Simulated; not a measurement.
## Glassy Na2Si4O9 (210 atoms): cost and accuracy of settings

One fixed geometry of glassy Na2Si4O9 (210 atoms) is solved on a ladder of settings. A setting counts as converged where the r.m.s. difference of forces stays under 1 % of the r.m.s. force.

Method: Kohn-Sham DFT, PBE, PAW (set soft_2), plane waves.

**What experiment says.** Na-O nearest neighbour distance in sodium silicate glasses from Zotov and Keppler (1998), who studied sodium tetrasilicate glass by neutron diffraction (as quoted in “Computer modeling of natural silicate melts: what can we learn from ab   initio simulations”, 2009, arxiv:0907.2530): nearest Na–O distance 2.425 Å. Si-Na distance estimated from earlier sodium K-edge XAFS experiments (refs. 26, 27), quoted for comparison with the simulated glass (as quoted in “Structural and electronic properties of the sodium tetrasilicate glass   Na2Si4O9 from classical and ab initio molecular-dynamics   simulations”, 2001, arxiv:cond-mat/0109263): nearest Si–Na distance 3.8 Å; nearest Na–Na distance 3.2 Å.

**1. The structure**

The cell holds 210 atoms: 28 Na, 126 O and 56 Si. Its edges and angles: a = 14.347 Å, b = 14.347 Å, c = 14.347 Å, α = 90.0°, β = 90.0°, γ = 90.0°. 210 atoms (28 Na, 126 O, 56 Si) placed at random at 2.38 g/cm³, melted at 4500 K for 20 ps at fixed volume with the Morse and Coulomb pair potential with partial charges (Pedone, Malavasi, Menziani, Cormack and Segre, J. Phys. Chem. B 110, 11780 (2006)). Quenched from 4500 K to 300 K at 20 K/ps and fixed volume, held 5 ps. The starting density is a measured one.

Limits known from the start: The quench rate of 20 K/ps far exceeds what a furnace or splat quench reaches, so expect more defects and frozen-in strain than in a real sample. The network of bonds at the start is that of the classical potential that made the cell, and needn't be the one that DFT or experiment would give. Sampling is at Γ alone, for a cell whose shortest periodic width is 14 Å.

**2. Plane-wave single point**

The first run fixes the reference, at a cutoff of 420 eV.

Contents of input.yaml:

```yaml
crystal:
  lattice:
    - [14.3467, 0.0, 0.0]
    - [0.0, 14.3467, 0.0]
    - [0.0, 0.0, 14.3467]
  atoms:
    - { symbol: Na, position: [0.50959, 0.63691, 0.87509] }
    - { symbol: Na, position: [0.67501, 0.95917, 0.90655] }
    - { symbol: Na, position: [0.30023, 0.20044, 0.78702] }
    - { symbol: Na, position: [0.23809, 0.85682, 0.65153] }
    - { symbol: Na, position: [0.38349, 0.98437, 0.77205] }
    - { symbol: Na, position: [0.75593, 0.51833, 0.85041] }
    - { symbol: Na, position: [0.73717, 0.1293, 0.31733] }
    - { symbol: Na, position: [0.4334, 0.21826, 0.20132] }
    - { symbol: Na, position: [0.04618, 0.36343, 0.14776] }
    - { symbol: Na, position: [0.28085, 0.94788, 0.0136] }
    - { symbol: Na, position: [0.77963, 0.44034, 0.22293] }
    - { symbol: Na, position: [0.77375, 0.90019, 0.07381] }
    - { symbol: Na, position: [0.74415, 0.09596, 0.79644] }
    - { symbol: Na, position: [0.14903, 0.9906, 0.83051] }
    - { symbol: Na, position: [0.52428, 0.85975, 0.94392] }
    - { symbol: Na, position: [0.41392, 0.75458, 0.7067] }
    - { symbol: Na, position: [0.87743, 0.29952, 0.35215] }
    - { symbol: Na, position: [0.87245, 0.25644, 0.17833] }
    - { symbol: Na, position: [0.00673, 0.83408, 0.38137] }
    - { symbol: Na, position: [0.66958, 0.69684, 0.31328] }
    - { symbol: Na, position: [0.80214, 0.81937, 0.50678] }
    - { symbol: Na, position: [0.38824, 0.53838, 0.10344] }
    - { symbol: Na, position: [0.86027, 0.70613, 0.65126] }
    - { symbol: Na, position: [0.55525, 0.10445, 0.78907] }
    - { symbol: Na, position: [0.1913, 0.77288, 0.09836] }
    - { symbol: Na, position: [0.61648, 0.62571, 0.06396] }
    - { symbol: Na, position: [0.95109, 0.48133, 0.22988] }
    - { symbol: Na, position: [0.13694, 0.06974, 0.61965] }
    - { symbol: O, position: [0.70681, 0.72117, 0.8039] }
    - { symbol: O, position: [0.3691, 0.37031, 0.16555] }
    - { symbol: O, position: [0.64234, 0.99773, 0.73296] }
    - { symbol: O, position: [0.61599, 0.2335, 0.71288] }
    [... 172 atom lines left out ...]
    - { symbol: Si, position: [0.98611, 0.90379, 0.62261] }
    - { symbol: Si, position: [0.9068, 0.37846, 0.55686] }
    - { symbol: Si, position: [0.45641, 0.90696, 0.55207] }
    - { symbol: Si, position: [0.05886, 0.61326, 0.44792] }
    - { symbol: Si, position: [0.27534, 0.39168, 0.21329] }
    - { symbol: Si, position: [0.61521, 0.29918, 0.29454] }
kpoints:
  mp_grid: { grid: [1, 1, 1] }
hamiltonian:
  xc: pbe
scf:
  occupations: { method: fixed }
output:
  forces: true
  stress: true
  populations: true
  dos:
    method: { smearing: { sigma: 0.1 } }
    de: 0.1
    projected: { site_lists: { Na: [Na], O: [O], Si: [Si] } }
  eigenvalues: true
  write_density: true
  write_potential: true
  volumetric_format: npy
  elf: true
```

Command:

```sh
dft run input.yaml --threads 16 --pin off --max-ram 31232MiB --backend cpu --events-out ev --progress --plain --runs-dir out
```

Numbers of over 12 decimals in the logs are rounded to 6 here.

The program printed:

```text
Engine: dft, aarch64-unknown-linux-gnu
Pseudopotentials: kind: paw
Pseudopotential: Na, paw, valence charge 9, recommended cutoff 420 eV (normal), Na.paw
Pseudopotential: O, paw, valence charge 6, recommended cutoff 420 eV (normal), O.paw
Pseudopotential: Si, paw, valence charge 4, recommended cutoff 420 eV (normal), Si.paw
[... 5 lines on functional and potentials left out ...]
Crystal: 210 atoms, lattice volume = 2952.950 Å³
Basis set: ecut = 420 eV, 57747 PW (Γ), exchange–correlation on 192×192×192 points (8 copies of the dense FFT grid, shifted against one another)
Bands: 826, of which v1, the nominal top of the filled ones, is band 616 counted from 1 (615 counted from 0)
Symmetry: 1 space group operations
Space group: P1 (ITA 1), of the structure as read, at distance tolerance 1.4e-4 Å
k-points: 1
[... 7 lines on functional and potentials left out ...]
Initial density: superposition of atomic densities (neutral atoms: chi_scale 0, normalization atom), corrected by the library's trained network
Initial wavefunctions: pseudopotential atomic-orbital guess
Functional: x = pbe(κ = 0.804, μ = 0.219515), c = pbe(β = 0.066725)
SCF iter   1: F=—  HF=-148928.104361 eV  |F-HF|=—  |Δ(HF+E_count)|=         —  Δρ=2.02e-3  dr2=2.03e-1  ethr=1.77e-3  ⟨swp⟩=4.0  Hψ=3129  notcnv=0  defer=207
preconditioner: auto → Resta (q_TF=auto, 2.358 Å⁻¹)  ε∞=2.7  [insulator: Δε(μ)=2.514 eV  Ē_g=17.945 eV  n_scr=618 (ndim 8)  ℏωp=23.4 eV  f_vac=0.187  ε∞_Penn≈2.7]
SCF iter   2: F=—  HF=-148928.071546 eV  |F-HF|=—  |Δ(HF+E_count)|=   3.28e-2  Δρ=1.07e-3  dr2=5.19e-2  ethr=1.65e-5  ⟨swp⟩=2.0  Hψ=1494  notcnv=0  defer=208
SCF iter   3: F=—  HF=-148928.072508 eV  |F-HF|=—  |Δ(HF+E_count)|=   9.62e-4  Δρ=5.75e-4  dr2=1.45e-2  ethr=4.21e-6  ⟨swp⟩=2.0  Hψ=1032  notcnv=0  defer=208
SCF iter   4: F=—  HF=-148928.070801 eV  |F-HF|=—  |Δ(HF+E_count)|=   1.71e-3  Δρ=1.90e-4  dr2=1.30e-3  ethr=1.18e-6  ⟨swp⟩=2.0  Hψ=1032  notcnv=0  defer=208
SCF iter   5: F=—  HF=-148928.070961 eV  |F-HF|=—  |Δ(HF+E_count)|=   1.60e-4  Δρ=1.17e-4  dr2=3.55e-4  ethr=1.05e-7  ⟨swp⟩=2.0  Hψ=1213  notcnv=0  defer=208
SCF iter   6: F=—  HF=-148928.070947 eV  |F-HF|=—  |Δ(HF+E_count)|=   1.37e-5  Δρ=2.92e-5  dr2=2.31e-5  ethr=2.88e-8  ⟨swp⟩=2.0  Hψ=1085  notcnv=0  defer=203
SCF iter   7: F=—  HF=-148928.075244 eV  |F-HF|=—  |Δ(HF+E_count)|=   4.30e-3  Δρ=1.53e-5  dr2=5.74e-6  ethr=1.87e-9  ⟨swp⟩=2.0  Hψ=1442  notcnv=0  defer=203
SCF iter   8: F=—  HF=-148928.075247 eV  |F-HF|=—  |Δ(HF+E_count)|=   3.04e-6  Δρ=6.04e-6  dr2=9.44e-7  ethr=4.66e-10  ⟨swp⟩=2.0  Hψ=1196  notcnv=0  defer=203
SCF iter   9: F=—  HF=-148928.075247 eV  |F-HF|=—  |Δ(HF+E_count)|=   4.56e-7  Δρ=2.71e-6  dr2=1.94e-7  ethr=7.67e-11  ⟨swp⟩=2.0  Hψ=1237  notcnv=0  defer=203
SCF iter  10: F=-148928.075247 eV  HF=-148928.075247 eV  |F-HF|=1.28e-8  |Δ(HF+E_count)|=   7.56e-8  Δρ=8.62e-7  dr2=2.23e-8  ethr=8.12e-12  ⟨swp⟩=20.0  Hψ=7515  notcnv=0
SCF 1 converged in 10 iterations: F = -148928.075247 eV  dr2 = 2.23e-8
  greatest PAW one-centre occupation: 0.999 electrons in one spin orbital (limit 2), on the Na atom at site 24 (counted from 0), in its partial waves of l = 0
WARN: The input density's exchange-correlation potential varies sharply where the density is thin. Do not read a vacuum level from v_tot or v_xc, or from such a field of the output density. On a cell that repeats whose density bears no net charge and no dipole along the vacuum's axis use v_es (v_loc + v_h of the components); [...]
SCF converged after 10 iterations
Free energy (F): -148928.075247 eV
Harris-Foulkes:  -148928.075247 eV  (|F-HF|=1.28e-8)
Internal energy: -148928.075247 eV  (E = F + TS)
E sigma→0 (E₀):  -148928.075247 eV
Fermi energy:    4.004169 eV
--- Per-component energies (eV) ---
  E_band       = -10334.764992
  E_kinetic    = 28441.018692
  E_local      = -106612.806371  (includes V_loc(G=0)·N_el)
  E_nonlocal   = 10643.239937
  E_hartree    = 39573.911979
  E_xc         = -13605.179800
  E_vxc        = -16051.844461  (∫ρ·V_xc dr)
  E_paw        = -56132.153276  (= ΣΔE_a)
  E_vpaw       = -5902.524962  (= ΣTr[D̂ρ^β])
  E_aug_tail   = 0.322270  (compensation charges beyond the density's cutoff)
  E_ewald      = -51236.428679
  E_smearing   = -0.000000  (= −TS)
  E_closure    = -0.000000  (closes the sum)
  Σ components = -148928.075247   (vs F -148928.075247, Δ=0.00e0)
--- Forces (eV/Å), atoms counted from 1 ---
  atom   1  Na     0.21605673    -0.42614776     0.15512472
  atom   2  Na     0.35500204     0.43591255    -0.27220011
  atom   3  Na    -0.51255532     0.21159205     0.66885139
  atom   4  Na    -0.24619007    -0.20008703    -0.20888315
  atom   5  Na     0.18387224    -0.19599746     0.07112051
  atom   6  Na     0.15886213     0.12369867    -0.06408197
  atom   7  Na     0.10231658     0.07200365    -0.15283177
  atom   8  Na    -0.43159028     0.38947812    -0.22484651
  atom   9  Na     0.84345457     0.29255117    -0.37270466
  atom  10  Na     0.18689572     0.19888725     0.36129296
  atom  11  Na    -1.37033801     0.32117392     0.08954790
  atom  12  Na     0.16979315    -0.28065017    -0.12711629
  atom  13  Na     0.83034708     0.23867274    -0.39660666
  atom  14  Na    -0.54212943     0.10644540     0.12968816
[...]
atom 209  Si    -0.92655371    -0.55178646    -2.02098991
  atom 210  Si     1.08250632     0.79914062    -0.46964600
  max |Σ_I F_I| component: 2.77e-4 eV/Å
--- Stress (GPa, compression-positive) ---
        5.499436       0.236194       0.249455
        0.236195       3.453910      -0.124083
        0.249454      -0.124083       3.843812
  P = ⅓ Tr σ = 4.2657 GPa (42.657 kbar)
--- Band table (eV) ---
  k-point 0: bands = ["-48.1553", "-47.8378", "-47.7916", "-47.6985", [... 810 levels ...], "13.4423", "13.4673", "13.4861", "13.4909", "13.5100", "13.5231", "13.5397", "13.5739", "13.5992", "13.6009", "13.6293", "13.6488"]
--- Löwdin populations: 210 sites ---
  site symbol       q [e]
     0     Na      8.1898
     1     Na      8.2149
     2     Na      8.1759
[...]
209     Si      2.3404
  spilling = 0.010925 (of n_electrons = 1232.000000)
```

Wall time 42 s (16 threads of Arm Neoverse V2, shared host); peak memory 5.5 GiB.

In the SCF lines HF is the Harris–Foulkes energy and dr2 the Hartree energy of the density residual, in eV; the loop may stop once dr2 is under the threshold and the program's other checks hold. Hψ counts applications of the Hamiltonian.

The program notes that the exchange-correlation potential is rough where the density is thin.

Read from the output:

| Property | Result |
| --- | --- |
| free energy | -148928.0752 eV |
| free energy per atom | -709.1813 eV/atom |
| SCF cycles | 10 |
| pressure | 4.266 GPa |
| r.m.s. force component | 1.196 eV/Å |
| longest force | 5.119 eV/Å |
| Fermi energy | 4.004 eV |
| gap (highest filled to lowest empty level) | 2.233 eV |
| spilling of the projection | 0.01093 |

The r.m.s. force component of 1.2 eV/Å and the pressure of 4.3 GPa set the scale for the differences below.

**3. Cutoff 500 eV**

The basis is enlarged, to see how much basis error the reference still holds. It goes from 420 to 500 eV.

input.yaml, the sections that differ from step 2:

```yaml
output:
  forces: true
  stress: true
  populations: true
  dos:
    method: { smearing: { sigma: 0.08 } }
    de: 0.1
    projected: { site_lists: { Na: [Na], O: [O], Si: [Si] } }
  eigenvalues: true
basis:
  ecutwfc: "500 eV"
# crystal, kpoints, hamiltonian, scf: as in step 2
```

The program printed:

```text
[...]
Crystal: 210 atoms, lattice volume = 2952.950 Å³
Basis set: ecut = 500 eV, 74893 PW (Γ), exchange–correlation on 216×216×216 points (8 copies of the dense FFT grid, shifted against one another)
Bands: 826, of which v1, the nominal top of the filled ones, is band 616 counted from 1 (615 counted from 0)
Symmetry: 1 space group operations
[...]
k-points: 1
[...]
SCF iter   1: F=—  HF=-148928.748061 eV  |F-HF|=—  |Δ(HF+E_count)|=         —  Δρ=2.16e-3  dr2=2.04e-1  ethr=1.77e-3  ⟨swp⟩=4.0  Hψ=3129  notcnv=0  defer=207
[...]
SCF iter   9: F=—  HF=-148928.714445 eV  |F-HF|=—  |Δ(HF+E_count)|=   4.09e-7  Δρ=2.56e-6  dr2=1.79e-7  ethr=7.86e-11  ⟨swp⟩=2.0  Hψ=1212  notcnv=0  defer=203
SCF iter  10: F=-148928.714445 eV  HF=-148928.714445 eV  |F-HF|=1.31e-8  |Δ(HF+E_count)|=   9.73e-8  Δρ=8.74e-7  dr2=2.31e-8  ethr=8.12e-12  ⟨swp⟩=16.0  Hψ=5437  notcnv=0
SCF 1 converged in 10 iterations: F = -148928.714445 eV  dr2 = 2.31e-8
[...]
SCF converged after 10 iterations
Free energy (F): -148928.714445 eV
[...]
Internal energy: -148928.714445 eV  (E = F + TS)
E sigma→0 (E₀):  -148928.714445 eV
Fermi energy:    4.004529 eV
[...]
Σ components = -148928.714445   (vs F -148928.714445, Δ=0.00e0)
--- Forces (eV/Å), atoms counted from 1 ---
  atom   1  Na     0.21607274    -0.42610335     0.15507248
  atom   2  Na     0.35487156     0.43596369    -0.27229502
  atom   3  Na    -0.51260029     0.21167226     0.66834628
  atom   4  Na    -0.24598234    -0.19999635    -0.20891898
[...]
atom 210  Si     1.08206215     0.79925069    -0.46938638
  max |Σ_I F_I| component: 1.17e-4 eV/Å
--- Stress (GPa, compression-positive) ---
        5.511466       0.236019       0.249189
        0.236019       3.465651      -0.124310
        0.249188      -0.124311       3.856053
  P = ⅓ Tr σ = 4.2777 GPa (42.777 kbar)
--- Band table (eV) ---
[...]
--- Löwdin populations: 210 sites ---
  site symbol       q [e]
     0     Na      8.1899
     1     Na      8.2150
     2     Na      8.1760
[...]
209     Si      2.3413
  spilling = 0.010976 (of n_electrons = 1232.000000)
```

Wall time 49 s (16 threads); peak memory 6.8 GiB; 12 min of CPU time.

Forces differ from the reference by 0.46 meV/Å r.m.s., 0.038 % of their size, well within a tolerance of 1 %; the energy by -3.0 meV/atom.

**4. Functional r2SCAN (500 eV)**

The meta-GGA r2SCAN uses the kinetic energy density as well as the density and its gradient. Besides, the cutoff goes from 420 to 500 eV.

This step: Kohn-Sham DFT, r2SCAN, PAW (set soft_2), plane waves.

input.yaml, the sections that differ from step 3:

```yaml
hamiltonian:
  xc: r2scan
output:
  forces: true
  stress: true
  populations: true
  dos:
    method: { smearing: { sigma: 0.15 } }
    de: 0.1
    projected: { site_lists: { Na: [Na], O: [O], Si: [Si] } }
  eigenvalues: true
# crystal, kpoints, scf: as in step 3
# basis: removed
```

The program printed:

```text
[...]
Crystal: 210 atoms, lattice volume = 2952.950 Å³
Basis set: ecut = 500 eV, 74893 PW (Γ), exchange–correlation on 432×432×432 points (64 copies of the dense FFT grid, shifted against one another)
Bands: 826, of which v1, the nominal top of the filled ones, is band 616 counted from 1 (615 counted from 0)
Symmetry: 1 space group operations
[...]
k-points: 1
[...]
SCF iter   1: F=—  HF=-149342.511208 eV  |F-HF|=—  |Δ(HF+E_count)|=         —  Δρ=7.84e-3  dr2=1.74e0  dr2_τ=1.56e1  ethr=1.77e-3  ⟨swp⟩=4.0  Hψ=3132  notcnv=0  defer=207
[...]
SCF iter   9: F=—  HF=-149347.614710 eV  |F-HF|=—  |Δ(HF+E_count)|=   5.89e-7  Δρ=2.49e-6  dr2=2.00e-7  dr2_τ=1.92e-8  ethr=2.26e-10  ⟨swp⟩=2.0  Hψ=1127  notcnv=0  defer=203
SCF iter  10: F=-149347.614710 eV  HF=-149347.614710 eV  |F-HF|=6.29e-9  |Δ(HF+E_count)|=   2.80e-7  Δρ=1.87e-6  dr2=8.86e-8  dr2_τ=1.16e-8  ethr=8.12e-12  ⟨swp⟩=18.0  Hψ=5406  notcnv=0
SCF 1 converged in 10 iterations: F = -149347.614710 eV  dr2 = 8.86e-8
[...]
SCF converged after 10 iterations
Free energy (F): -149347.614710 eV
[...]
Internal energy: -149347.614710 eV  (E = F + TS)
E sigma→0 (E₀):  -149347.614710 eV
Fermi energy:    3.640964 eV
[...]
Σ components = -149347.614710   (vs F -149347.614710, Δ=0.00e0)
--- Forces (eV/Å), atoms counted from 1 ---
  atom   1  Na     0.24045571    -0.44382692     0.18035021
  atom   2  Na     0.36113703     0.43067349    -0.25414664
  atom   3  Na    -0.50029264     0.20620058     0.67370479
  atom   4  Na    -0.24758004    -0.21628184    -0.16388489
[...]
atom 210  Si     1.18409938     0.77556579    -0.49806456
  max |Σ_I F_I| component: 5.17e-5 eV/Å
--- Stress (GPa, compression-positive) ---
        1.238929       0.231888       0.277681
        0.231888      -0.813238      -0.222524
        0.277681      -0.222525      -0.457644
  P = ⅓ Tr σ = -0.0107 GPa (-0.107 kbar)
--- Band table (eV) ---
[...]
--- Löwdin populations: 210 sites ---
  site symbol       q [e]
     0     Na      8.1740
     1     Na      8.2032
     2     Na      8.1662
[...]
209     Si      2.2702
  spilling = 0.010914 (of n_electrons = 1232.000000)
```

It took 69 s on 16 threads; peak memory 10 GiB.

Forces differ from the reference by 133 meV/Å r.m.s., 11 % of their size; the pressure by -4.3 GPa and the gap by +0.53 eV. It took 69 s and 10 cycles; the reference's time can't be set against it, since the two runs asked for unlike analyses.

**5. Own harder PAW set (930 eV)**

Another set of potentials is tried, to see how much of the result hangs on them. Both sets freeze the same number of core electrons. Besides, the cutoff goes from 420 to 930 eV.

This step: Kohn-Sham DFT, PBE, PAW (dft set), plane waves.

Edit input.yaml of step 4 so:

```diff
@@ -10,3 +10,4 @@
 hamiltonian:
-  xc: r2scan
+  xc: pbe
+  pseudopotentials: { kind: paw, source: dft }
 scf:
@@ -18,3 +19,3 @@
   dos:
-    method: { smearing: { sigma: 0.15 } }
+    method: { smearing: { sigma: 0.1 } }
     de: 0.1
```

The program printed:

```text
[...]
Crystal: 210 atoms, lattice volume = 2952.950 Å³
Basis set: ecut = 930 eV, 190079 PW (Γ), exchange–correlation on 320×320×320 points (8 copies of the dense FFT grid, shifted against one another)
Bands: 826, of which v1, the nominal top of the filled ones, is band 616 counted from 1 (615 counted from 0)
Symmetry: 1 space group operations
[...]
k-points: 1
[...]
SCF iter   1: F=—  HF=-149051.028339 eV  |F-HF|=—  |Δ(HF+E_count)|=         —  Δρ=1.23e-1  dr2=3.78e2  ethr=3.10e-3  ⟨swp⟩=6.0  Hψ=3106  notcnv=0  defer=208
[...]
SCF iter  12: F=—  HF=-148924.014329 eV  |F-HF|=—  |Δ(HF+E_count)|=   2.28e-6  Δρ=6.18e-6  dr2=8.87e-7  ethr=1.41e-10  ⟨swp⟩=2.0  Hψ=1234  notcnv=0  defer=208
SCF iter  13: F=-148924.014329 eV  HF=-148924.014329 eV  |F-HF|=5.18e-8  |Δ(HF+E_count)|=   1.11e-7  Δρ=1.39e-6  dr2=5.95e-8  ethr=8.12e-12  ⟨swp⟩=17.0  Hψ=6337  notcnv=0
SCF 1 converged in 13 iterations: F = -148924.014329 eV  dr2 = 5.95e-8
[...]
SCF converged after 13 iterations
Free energy (F): -148924.014329 eV
[...]
Internal energy: -148924.014329 eV  (E = F + TS)
E sigma→0 (E₀):  -148924.014329 eV
Fermi energy:    3.937311 eV
[...]
Σ components = -148924.014329   (vs F -148924.014329, Δ=0.00e0)
--- Forces (eV/Å), atoms counted from 1 ---
  atom   1  Na     0.21569660    -0.42526753     0.15448705
  atom   2  Na     0.35555583     0.43901436    -0.27579007
  atom   3  Na    -0.51385821     0.21409472     0.67025030
  atom   4  Na    -0.24527084    -0.20138959    -0.20971239
[...]
atom 210  Si     1.08916912     0.80108094    -0.46966914
  max |Σ_I F_I| component: 8.63e-5 eV/Å
--- Stress (GPa, compression-positive) ---
        5.432423       0.237659       0.252349
        0.237659       3.391478      -0.127619
        0.252349      -0.127619       3.777260
  P = ⅓ Tr σ = 4.2004 GPa (42.004 kbar)
--- Band table (eV) ---
[...]
--- Löwdin populations: 210 sites ---
  site symbol       q [e]
     0     Na      8.1902
     1     Na      8.2169
     2     Na      8.1790
[...]
209     Si      2.2895
  spilling = 0.010371 (of n_electrons = 1232.000000)
```

Run time: 2.3 min. Hardware: 16 threads; peak memory 17 GiB.

Keys that differ from the reference: hamiltonian.pseudopotentials.kind = "paw" and hamiltonian.pseudopotentials.source = "dft".

Forces differ from the reference by 5.8 meV/Å r.m.s., 0.48 % of their size; the pressure by -0.065 GPa. It took 2.3 min and 13 cycles; the reference's time can't be set against it, since the two runs asked for unlike analyses.

(Part 1 of 3 ends here.)

[Logs are printed without paths, hosts, clocks, repeated set-up lines and the standing remarks that a program may print on its own settings, such as how far it seeks lower states.]

[Hosts, paths, dates, database ids (printed as entryN), source tags and the programs' standing remarks are cut or masked in the printed files.]
